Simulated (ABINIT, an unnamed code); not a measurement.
# AlHO2 (Pnnm): G0W0 with ABINIT, start to end, part 2 of 3

Wanted: ground state, empty states, screening and self-energy for AlHO2 (Pnnm).

ABINIT 10.8.3; LDA and many-body steps on it, plane waves. Known limits of the many-body steps: not at the basis limit; coarse k mesh.

So far. Step 2 (Ground state): The gap is direct, at Γ.

**3. Bands along the symmetry lines**

Level of this step: DFT, LDA, plane waves, norm-conserving pseudopotentials (ABINIT).

Levels along a band path, at the cheap level, show where the edges lie and whether the meshes to come will hold them.

File run.abi:

```
acell 3*1.0 Angstrom
rprim 
  4.186247000000 0.000000000000 0.000000000000
  0.000000000000 4.734166000000 0.000000000000
  0.000000000000 0.000000000000 2.862746000000
ntypat 3
znucl 13 1 8
natom 8
typat 1 1 2 2 3 3 3 3
xred 
  0.500000000000 0.500000000000 0.500000000000
  0.000000000000 -0.000000000000 0.000000000000
  0.500000000000 -0.000000000000 0.500000000000
  0.000000000000 0.500000000000 0.000000000000
  0.739083000000 0.145168000000 0.500000000000
  0.260917000000 0.854832000000 0.500000000000
  0.760917000000 0.645168000000 0.000000000000
  0.239083000000 0.354832000000 0.000000000000
pp_dirpath "pseudos"
pseudos "Al.upf, H.upf, O.upf"
ecut 36
iscf -2
irdden 1
kptopt 0
nkpt 52
kpt 
  0.00000000 0.00000000 0.00000000
  0.12500000 0.00000000 0.00000000
  0.25000000 0.00000000 0.00000000
  0.37500000 0.00000000 0.00000000
  0.50000000 0.00000000 0.00000000
  0.50000000 0.12500000 0.00000000
  0.50000000 0.25000000 0.00000000
  0.50000000 0.37500000 0.00000000
  0.50000000 0.50000000 0.00000000
  0.37500000 0.50000000 0.00000000
  0.25000000 0.50000000 0.00000000
  0.12500000 0.50000000 0.00000000
  0.00000000 0.50000000 0.00000000
  0.00000000 0.37500000 0.00000000
  0.00000000 0.25000000 0.00000000
  0.00000000 0.12500000 0.00000000
  0.00000000 0.00000000 0.00000000
  0.00000000 0.00000000 0.12500000
  0.00000000 0.00000000 0.25000000
  0.00000000 0.00000000 0.37500000
  0.00000000 0.00000000 0.50000000
  0.12500000 0.00000000 0.50000000
  0.25000000 0.00000000 0.50000000
  0.37500000 0.00000000 0.50000000
  0.50000000 0.00000000 0.50000000
  0.50000000 0.12500000 0.50000000
  0.50000000 0.25000000 0.50000000
  0.50000000 0.37500000 0.50000000
  0.50000000 0.50000000 0.50000000
  0.37500000 0.50000000 0.50000000
  0.25000000 0.50000000 0.50000000
  0.12500000 0.50000000 0.50000000
  0.00000000 0.50000000 0.50000000
  0.00000000 0.37500000 0.50000000
  0.00000000 0.25000000 0.50000000
  0.00000000 0.12500000 0.50000000
  0.00000000 0.00000000 0.50000000
  0.50000000 0.00000000 0.00000000
  0.50000000 0.00000000 0.12500000
  0.50000000 0.00000000 0.25000000
  0.50000000 0.00000000 0.37500000
  0.50000000 0.00000000 0.50000000
  0.00000000 0.50000000 0.00000000
  0.00000000 0.50000000 0.12500000
  0.00000000 0.50000000 0.25000000
  0.00000000 0.50000000 0.37500000
  0.00000000 0.50000000 0.50000000
  0.50000000 0.50000000 0.00000000
  0.50000000 0.50000000 0.12500000
  0.50000000 0.50000000 0.25000000
  0.50000000 0.50000000 0.37500000
  0.50000000 0.50000000 0.50000000
istwfk *1
nband 23
nbdbuf 2
tolwfr 1e-08
nstep 40
prtwf 0
prtvol 0
indata_prefix "in"
outdata_prefix "out"
tmpdata_prefix "tmp"
```

The run is started by

```console
$ OMP_NUM_THREADS=1 mpirun -n 4 abinit run.abi > log
```

Numbers of over 12 decimals in the logs are rounded to 6 here.

Output:

```text
.Version 10.8.3 of ABINIT. v10.8.2 released Aug 2026.

 Symmetries : space group Pn n m (# 58); Bravais oP (primitive ortho.)
[... echo of the input left out ...]
== DATASET  1 ==================================================================
-   mpi_nproc: 4, omp_nthreads: 1 (-1 if OMP is not activated)

--- !DatasetInfo
iteration_state: {dtset: 1, }
dimensions: {natom: 8, nkpt: 52, mband: 23, nsppol: 1, nspinor: 1, nspden: 1, mpw: 3976, }
cutoff_energies: {ecut:  36.0, pawecutdg:  -1.0, }
electrons: {nelect:   3.20000000E+01, charge:   0.00000000E+00, occopt:   1.00000000E+00, tsmear:   1.00000000E-02, }

 Real(R)+Recip(G) space primitive vectors, cartesian coordinates (Bohr,Bohr^-1):
 R(1)=  7.9108603  0.0000000  0.0000000  G(1)=  0.1264085  0.0000000  0.0000000
 R(2)=  0.0000000  8.9462772  0.0000000  G(2)=  0.0000000  0.1117783  0.0000000
 R(3)=  0.0000000  0.0000000  5.4098059  G(3)=  0.0000000  0.0000000  0.1848495
 Unit cell volume ucvol=  3.8286684E+02 bohr^3
 Angles (23,13,12)=  9.00000000E+01  9.00000000E+01  9.00000000E+01 degrees

 getcut: wavevector=  0.0000  0.0000  0.0000  ngfft=  45  50  30
         ecut(hartree)=     36.000   => boxcut(ratio)=   2.05316

--- Pseudopotential description ------------------------------------------------
- Al Generated using ONCVPSP code by D. R. Hamann
- 13.00000   3.00000  180309                  znucl, zion, pspdat
12 -1012 2 -1 1854                            pspcod,pspxc,lmax,lloc,mmax
     nproj     2     2     2
  pspatm : epsatm=    0.57439143
         --- l  ekb(1:nproj) -->
             0    5.725870    0.726131
             1    6.190420    0.914022
             2   -4.229503   -0.925599
 pspatm: atomic psp has been read  and splines computed

- H Generated using ONCVPSP code by D. R. Hamann
-  1.00000   1.00000  180309                  znucl, zion, pspdat
12 -1012 1 -1 1180                            pspcod,pspxc,lmax,lloc,mmax
     nproj     2     1     0
  pspatm : epsatm=    0.35439867
         --- l  ekb(1:nproj) -->
[...]
1   -0.275071
 pspatm: atomic psp has been read  and splines computed

- O Generated using ONCVPSP code by D. R. Hamann
-  8.00000   6.00000  201201                  znucl, zion, pspdat
12 -1012 2 -1 926                             pspcod,pspxc,lmax,lloc,mmax
     nproj     2     2     1
  pspatm : epsatm=    6.27558587
         --- l  ekb(1:nproj) -->
[...]
2   -1.033686
 pspatm: atomic psp has been read  and splines computed

--------------------------------------------------------------------------------

================================================================================
 prteigrs : about to open file out_EIG
 Non-SCF case, kpt    1 (  0.00000  0.00000  0.00000), residuals and eigenvalues=
  3.68E-09  8.21E-09  8.36E-09  3.57E-09  5.28E-09  2.42E-09  7.60E-09  7.18E-09
[...]
5.3587E-01  5.3587E-01  6.1092E-01  6.1092E-01  6.5586E-01

--- !ResultsGS
iteration_state: {dtset: 1, }
comment   : Summary of ground state results
lattice_vectors:
- [  7.9108603,   0.0000000,   0.0000000, ]
- [  0.0000000,   8.9462772,   0.0000000, ]
- [  0.0000000,   0.0000000,   5.4098059, ]
lattice_lengths: [   7.91086,    8.94628,    5.40981, ]
lattice_angles: [ 90.000,  90.000,  90.000, ] # degrees, (23, 13, 12)
lattice_volume:   3.8286684E+02
convergence: {deltae:  0.000E+00, res2:  0.000E+00, residm:  9.967E-09, diffor:  0.000E+00, }
etotal    :  -7.23028475E+01
entropy   :   0.00000000E+00
fermie    :   1.63308514E-01
cartesian_stress_tensor: null
pressure_GPa: null
xred      :
- [  5.0000E-01,   5.0000E-01,   5.0000E-01, Al]
- [  0.0000E+00,   0.0000E+00,   0.0000E+00, Al]
- [  5.0000E-01,   0.0000E+00,   5.0000E-01,  H]
- [  0.0000E+00,   5.0000E-01,   0.0000E+00,  H]
- [  7.3908E-01,   1.4517E-01,   5.0000E-01,  O]
- [  2.6092E-01,   8.5483E-01,   5.0000E-01,  O]
- [  7.6092E-01,   6.4517E-01,   0.0000E+00,  O]
- [  2.3908E-01,   3.5483E-01,   0.0000E+00,  O]
cartesian_forces: null
force_length_stats: {min: null, max: null, mean: null, }

 Integrated electronic density in atomic spheres:
 ------------------------------------------------
 Atom  Sphere_radius  Integrated_density
[...]
================================================================================

 ----iterations are completed or convergence reached----

 Mean square residual over all n,k,spin=   58.378E-10; max=  99.667E-10
 reduced coordinates (array xred) for    8 atoms
[...]
0.760917000000      0.645168000000      0.000000000000
       0.239083000000      0.354832000000      0.000000000000

 cartesian coordinates (angstrom) at end:
    1      2.093123     2.367083     1.431373
    2      0.000000     0.000000     0.000000
    3      2.093123     0.000000     1.431373
[...]
7      3.185387     3.054332     0.000000
    8      1.000860     1.679834     0.000000
 length scales=  1.889726125908  1.889726125908  1.889726125908 bohr
              =  1.000000000000  1.000000000000  1.000000000000 angstroms
 prteigrs : about to open file out_EIG
 Eigenvalues (hartree) for nkpt=  52  k points:
 kpt#   1, nband= 23, wtk=  1.00000, kpt=  0.0000  0.0000  0.0000 (reduced coord)
[...]
kpt#   2, nband= 23, wtk=  1.00000, kpt=  0.1250  0.0000  0.0000 (reduced coord)
[...]
kpt#   3, nband= 23, wtk=  1.00000, kpt=  0.2500  0.0000  0.0000 (reduced coord)
[...]
kpt#  51, nband= 23, wtk=  1.00000, kpt=  0.5000  0.5000  0.3750 (reduced coord)
[...]
0.51259    0.51259    0.54313    0.54313    0.61333    0.61333    0.65629
 kpt#  52, nband= 23, wtk=  1.00000, kpt=  0.5000  0.5000  0.5000 (reduced coord)
  -0.46999   -0.46999   -0.44168   -0.44168   -0.07193   -0.07193   -0.06804   -0.06804
   0.05974    0.05974    0.08892    0.08892    0.09414    0.09414    0.12959    0.12959
   0.50575    0.50575    0.53587    0.53587    0.61092    0.61092    0.65586

== END DATASET(S) ==============================================================
================================================================================

 -outvars: echo values of variables after computation  --------
            nband          23
             nkpt          52
          spgroup          58
 [... the other variables as echoed above ...]

 Calculation completed.
```

This step gave:

```yaml
gap: 5.900 eV
k_of_the_valence_top: 0, 0, 0
k_of_the_conduction_bottom: 0, 0, 0
least_direct_gap: 5.900 eV
```

The gap is 5.900 eV, as in the run before at this level.

Electronic bands along the path, in eV, zero at the top of the highest filled band:

```
    point  band 13  band 14  band 15  band 16  band 17  band 18  band 19  band 20
        Γ    -0.94    -0.61    -0.05     0.00     5.90     8.74     8.99    10.52
  halfway    -1.03    -0.96    -0.66    -0.27     6.91     8.92     9.15     9.18
        X    -0.86    -0.86    -0.80    -0.80     8.26     8.26     8.96     8.96
  halfway    -0.97    -0.97    -0.89    -0.89     8.67     8.67     9.23     9.23
        S    -1.31    -1.31    -0.94    -0.94     9.22     9.22     9.44     9.44
  halfway    -0.88    -0.88    -0.68    -0.68     8.53     8.53    10.73    10.73
        Y    -0.90    -0.90    -0.66    -0.66     8.49     8.49    10.67    10.67
  halfway    -0.85    -0.84    -0.55    -0.24     6.82     9.07     9.81    10.31
        Γ    -0.94    -0.61    -0.05     0.00     5.90     8.74     8.99    10.52
  halfway    -2.14    -1.74    -0.52    -0.33     7.94    10.83    10.95    10.99
        Z    -2.24    -2.24    -1.12    -1.12    10.37    10.37    11.10    11.10
  halfway    -2.31    -2.31    -0.63    -0.63    10.54    10.54    11.19    11.19
        U    -1.53    -1.53    -0.58    -0.58    10.57    10.57    11.13    11.13
  halfway    -1.54    -1.54    -0.74    -0.74     9.85     9.85    10.64    10.64
        R    -1.88    -1.88    -0.92    -0.92     9.32     9.32    10.14    10.14
  halfway    -1.47    -1.47    -0.67    -0.67     8.93     8.93    10.15    10.15
        T    -1.74    -1.74    -0.58    -0.58     9.65     9.65     9.94     9.94
  halfway    -1.78    -1.78    -0.93    -0.93    10.14    10.14    10.68    10.68
        Z    -2.24    -2.24    -1.12    -1.12    10.37    10.37    11.10    11.10
jump to X    -0.86    -0.86    -0.80    -0.80     8.26     8.26     8.96     8.96
  halfway    -1.34    -1.34    -0.65    -0.65     9.63     9.63    10.67    10.67
        U    -1.53    -1.53    -0.58    -0.58    10.57    10.57    11.13    11.13
jump to Y    -0.90    -0.90    -0.66    -0.66     8.49     8.49    10.67    10.67
  halfway    -1.51    -1.51    -0.71    -0.71     9.52     9.52    11.13    11.13
        T    -1.74    -1.74    -0.58    -0.58     9.65     9.65     9.94     9.94
jump to S    -1.31    -1.31    -0.94    -0.94     9.22     9.22     9.44     9.44
```

**4. Empty states on the mesh, 2×2×4 mesh, 47 bands**

The sums over transitions need many empty states on a uniform mesh; this step solves for them.

File run.abi:

```
acell 3*1.0 Angstrom
rprim 
  4.186247000000 0.000000000000 0.000000000000
  0.000000000000 4.734166000000 0.000000000000
  0.000000000000 0.000000000000 2.862746000000
ntypat 3
znucl 13 1 8
natom 8
typat 1 1 2 2 3 3 3 3
xred 
  0.500000000000 0.500000000000 0.500000000000
  0.000000000000 -0.000000000000 0.000000000000
  0.500000000000 -0.000000000000 0.500000000000
  0.000000000000 0.500000000000 0.000000000000
  0.739083000000 0.145168000000 0.500000000000
  0.260917000000 0.854832000000 0.500000000000
  0.760917000000 0.645168000000 0.000000000000
  0.239083000000 0.354832000000 0.000000000000
pp_dirpath "pseudos"
pseudos "Al.upf, H.upf, O.upf"
ecut 36
ngkpt 2 2 4
nshiftk 1
shiftk 0 0 0
kptopt 1
chksymbreak 0
iscf -2
irdden 1
istwfk *1
nband 47
nbdbuf 4
tolwfr 1e-09
nstep 60
prtvol 0
indata_prefix "in"
outdata_prefix "out"
tmpdata_prefix "tmp"
```

Output:

```text
.Version 10.8.3 of ABINIT. v10.8.2 released Aug 2026.

 Symmetries : space group Pn n m (# 58); Bravais oP (primitive ortho.)
[... echo of the input left out ...]
== DATASET  1 ==================================================================
-   mpi_nproc: 4, omp_nthreads: 1 (-1 if OMP is not activated)

--- !DatasetInfo
iteration_state: {dtset: 1, }
dimensions: {natom: 8, nkpt: 12, mband: 47, nsppol: 1, nspinor: 1, nspden: 1, mpw: 3976, }
cutoff_energies: {ecut:  36.0, pawecutdg:  -1.0, }
electrons: {nelect:   3.20000000E+01, charge:   0.00000000E+00, occopt:   1.00000000E+00, tsmear:   1.00000000E-02, }

 Real(R)+Recip(G) space primitive vectors, cartesian coordinates (Bohr,Bohr^-1):
 R(1)=  7.9108603  0.0000000  0.0000000  G(1)=  0.1264085  0.0000000  0.0000000
 R(2)=  0.0000000  8.9462772  0.0000000  G(2)=  0.0000000  0.1117783  0.0000000
 R(3)=  0.0000000  0.0000000  5.4098059  G(3)=  0.0000000  0.0000000  0.1848495
 Unit cell volume ucvol=  3.8286684E+02 bohr^3
 Angles (23,13,12)=  9.00000000E+01  9.00000000E+01  9.00000000E+01 degrees

 getcut: wavevector=  0.0000  0.0000  0.0000  ngfft=  45  50  30
         ecut(hartree)=     36.000   => boxcut(ratio)=   2.05316

--- Pseudopotential description ------------------------------------------------
- Al Generated using ONCVPSP code by D. R. Hamann
- 13.00000   3.00000  180309                  znucl, zion, pspdat
12 -1012 2 -1 1854                            pspcod,pspxc,lmax,lloc,mmax
     nproj     2     2     2
  pspatm : epsatm=    0.57439143
         --- l  ekb(1:nproj) -->
             0    5.725870    0.726131
             1    6.190420    0.914022
             2   -4.229503   -0.925599
 pspatm: atomic psp has been read  and splines computed

- H Generated using ONCVPSP code by D. R. Hamann
-  1.00000   1.00000  180309                  znucl, zion, pspdat
12 -1012 1 -1 1180                            pspcod,pspxc,lmax,lloc,mmax
     nproj     2     1     0
  pspatm : epsatm=    0.35439867
         --- l  ekb(1:nproj) -->
[...]
1   -0.275071
 pspatm: atomic psp has been read  and splines computed

- O Generated using ONCVPSP code by D. R. Hamann
-  8.00000   6.00000  201201                  znucl, zion, pspdat
12 -1012 2 -1 926                             pspcod,pspxc,lmax,lloc,mmax
     nproj     2     2     1
  pspatm : epsatm=    6.27558587
         --- l  ekb(1:nproj) -->
[...]
2   -1.033686
 pspatm: atomic psp has been read  and splines computed

--------------------------------------------------------------------------------

================================================================================
 prteigrs : about to open file out_EIG
 Non-SCF case, kpt    1 (  0.00000  0.00000  0.00000), residuals and eigenvalues=
  6.34E-10  3.68E-10  6.99E-10  9.59E-10  2.24E-10  3.21E-10  6.98E-10  4.53E-10
[...]
1.2886E-01  1.4091E-01  1.6160E-01  1.6331E-01  3.8013E-01  4.8439E-01
  4.9368E-01  5.4991E-01  6.0157E-01  6.4942E-01  6.8341E-01  7.0102E-01
  7.0870E-01  7.2728E-01  7.3753E-01  7.7536E-01  8.1516E-01  8.5624E-01
  8.5739E-01  8.7168E-01  8.7287E-01  9.2284E-01  1.0141E+00  1.0183E+00
  1.0336E+00  1.0637E+00  1.0661E+00  1.0984E+00  1.1321E+00  1.1341E+00
  1.2033E+00  1.2277E+00  1.2866E+00  1.3124E+00  1.3759E+00
 prteigrs : prtvol=0 or 1, do not print more k-points.

--- !ResultsGS
iteration_state: {dtset: 1, }
comment   : Summary of ground state results
lattice_vectors:
- [  7.9108603,   0.0000000,   0.0000000, ]
- [  0.0000000,   8.9462772,   0.0000000, ]
- [  0.0000000,   0.0000000,   5.4098059, ]
lattice_lengths: [   7.91086,    8.94628,    5.40981, ]
lattice_angles: [ 90.000,  90.000,  90.000, ] # degrees, (23, 13, 12)
lattice_volume:   3.8286684E+02
convergence: {deltae:  0.000E+00, res2:  0.000E+00, residm:  9.995E-10, diffor:  0.000E+00, }
etotal    :  -7.23028475E+01
entropy   :   0.00000000E+00
fermie    :   1.63308514E-01
cartesian_stress_tensor: null
pressure_GPa: null
xred      :
- [  5.0000E-01,   5.0000E-01,   5.0000E-01, Al]
- [  0.0000E+00,   0.0000E+00,   0.0000E+00, Al]
- [  5.0000E-01,   0.0000E+00,   5.0000E-01,  H]
- [  0.0000E+00,   5.0000E-01,   0.0000E+00,  H]
- [  7.3908E-01,   1.4517E-01,   5.0000E-01,  O]
- [  2.6092E-01,   8.5483E-01,   5.0000E-01,  O]
- [  7.6092E-01,   6.4517E-01,   0.0000E+00,  O]
- [  2.3908E-01,   3.5483E-01,   0.0000E+00,  O]
cartesian_forces: null
force_length_stats: {min: null, max: null, mean: null, }

 Integrated electronic density in atomic spheres:
 ------------------------------------------------
 Atom  Sphere_radius  Integrated_density
[...]
================================================================================

 ----iterations are completed or convergence reached----

 Mean square residual over all n,k,spin=   47.055E-11; max=  99.952E-11
 reduced coordinates (array xred) for    8 atoms
[...]
0.760917000000      0.645168000000      0.000000000000
       0.239083000000      0.354832000000      0.000000000000

 cartesian coordinates (angstrom) at end:
    1      2.093123     2.367083     1.431373
    2      0.000000     0.000000     0.000000
    3      2.093123     0.000000     1.431373
[...]
7      3.185387     3.054332     0.000000
    8      1.000860     1.679834     0.000000
 length scales=  1.889726125908  1.889726125908  1.889726125908 bohr
              =  1.000000000000  1.000000000000  1.000000000000 angstroms
 prteigrs : about to open file out_EIG
 Eigenvalues (hartree) for nkpt=  12  k points:
 kpt#   1, nband= 47, wtk=  0.06250, kpt=  0.0000  0.0000  0.0000 (reduced coord)
[...]
0.70870    0.72728    0.73753    0.77536    0.81516    0.85624    0.85739    0.87168
   0.87287    0.92284    1.01414    1.01832    1.03361    1.06374    1.06610    1.09841
   1.13214    1.13409    1.20325    1.22769    1.28663    1.31245    1.37594
 prteigrs : prtvol=0 or 1, do not print more k-points.

== END DATASET(S) ==============================================================
================================================================================

 -outvars: echo values of variables after computation  --------
            nband          47
             nkpt          12
          spgroup          58
 [... the other variables as echoed above ...]

 Calculation completed.
```

Numbers from this step:

- gap: 5.900 eV
- k of the valence top: 0, 0, 0
- k of the conduction bottom: 0, 0, 0
- least direct gap: 5.900 eV
- k points computed: 12
- lowest point of the top converged band, above the valence top: 28.30 eV

On this mesh the gap is 5.900 eV.

(Part 2 of 3 ends here.)

[Paths, hosts, dates, memory and timing lines, banners, echoed tables and standing remarks are left out of the program output.]

[Logs are printed without paths, hosts, clocks, repeated set-up lines and the standing remarks that a program may print on its own settings, such as how far it seeks lower states.]

[Runs of the session that timed out or met a known fault of the program may be left out.]

[Hosts, paths, dates, database ids (printed as entryN), source tags and the programs' standing remarks are cut or masked in the printed files.]

[G0W0 gaps are taken among the corrected bands and points alone; a level outside them can change the order at an edge.]

[Where the unnamed code stands beside ABINIT at settings called matched, ABINIT's density can come from a denser mesh and the files from another edition; pairs whose starting gaps differed by over 0.03 eV were left out, so agreement reads better than it is.]
